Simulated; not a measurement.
System: LiCaF3 (R3m), space group R3m.

It takes space group R3m (No. 160, trigonal). Conventional cell: a = 5.263 Å, b = 5.263 Å, c = 6.612 Å, α = 90.00°, β = 90.00°, γ = 120.00°. Nearest to Li lie 6 F at 1.85 to 1.90 Å. Nearest to Ca lie 12 F at 2.40 to 2.97 Å. Nearest to F lie 2 Li at 1.85 to 1.90 Å and 4 Ca at 2.40 to 2.97 Å. Farther neighbours and most contacts between anions are not listed.

```xyz
5
Lattice="2.6313 1.5192 2.2040 -2.6313 1.5192 2.2040 0.0000 -3.0383 2.2040" Properties=species:S:1:pos:R:3 pbc="T T T"
Li    0.0000    0.0000    3.2663
Ca    0.0000    0.0000    0.2141
F     0.0000   -1.5435    4.2895
F    -1.3367    0.7717    4.2895
F     1.3367    0.7717    4.2895
```

Level of theory: DFT PBE+D3(BJ), scalar-relativistic, plane waves, PAW. Settings: cutoff 420 eV, 6×6×6 k-mesh, fixed occupations. In the phonons the program treats the change of the C6 weights of the dispersion term with coordination only in part.

Question: What does the calculation give for the Born charge (rows field, columns displacement)?

Neutrality makes the Born charges add up to zero. The most electronegative element, F, alone carries negative charge. Symmetry leaves 3 kinds of site among the 5 atoms, and equivalent atoms share their principal values. Mean Born charge (rows field, columns displacement): Li1 0.99, Ca2 2.48, F3 -1.16 e.

Born charge (rows field, columns displacement) (e), principal values of the symmetric part by kind of site:

```tsv
atom	atoms with these values	low	middle	high	mean
Li1	1	0.98	0.98	1.00	0.99
Ca2	1	2.48	2.48	2.48	2.48
F3	3	-1.22	-1.18	-1.07	-1.16
```

In full for Ca2:

```
2.48 0.00 0.00
0.00 2.48 0.00
0.00 0.00 2.48
```

Cost of the run (DFPT phonons and Raman tensors, PBE+D3(BJ), LiCaF3, 5 atoms, k-mesh 6×6×6, cutoff 420 eV): 5 min of wall time on 4 threads of Arm Neoverse N1, shared host.

[Logs are printed without paths, hosts, clocks, repeated set-up lines and the standing remarks that a program may print on its own settings, such as how far it seeks lower states.]

[Hosts, paths, dates, database ids (printed as entryN), source tags and the programs' standing remarks are cut or masked in the printed files.]
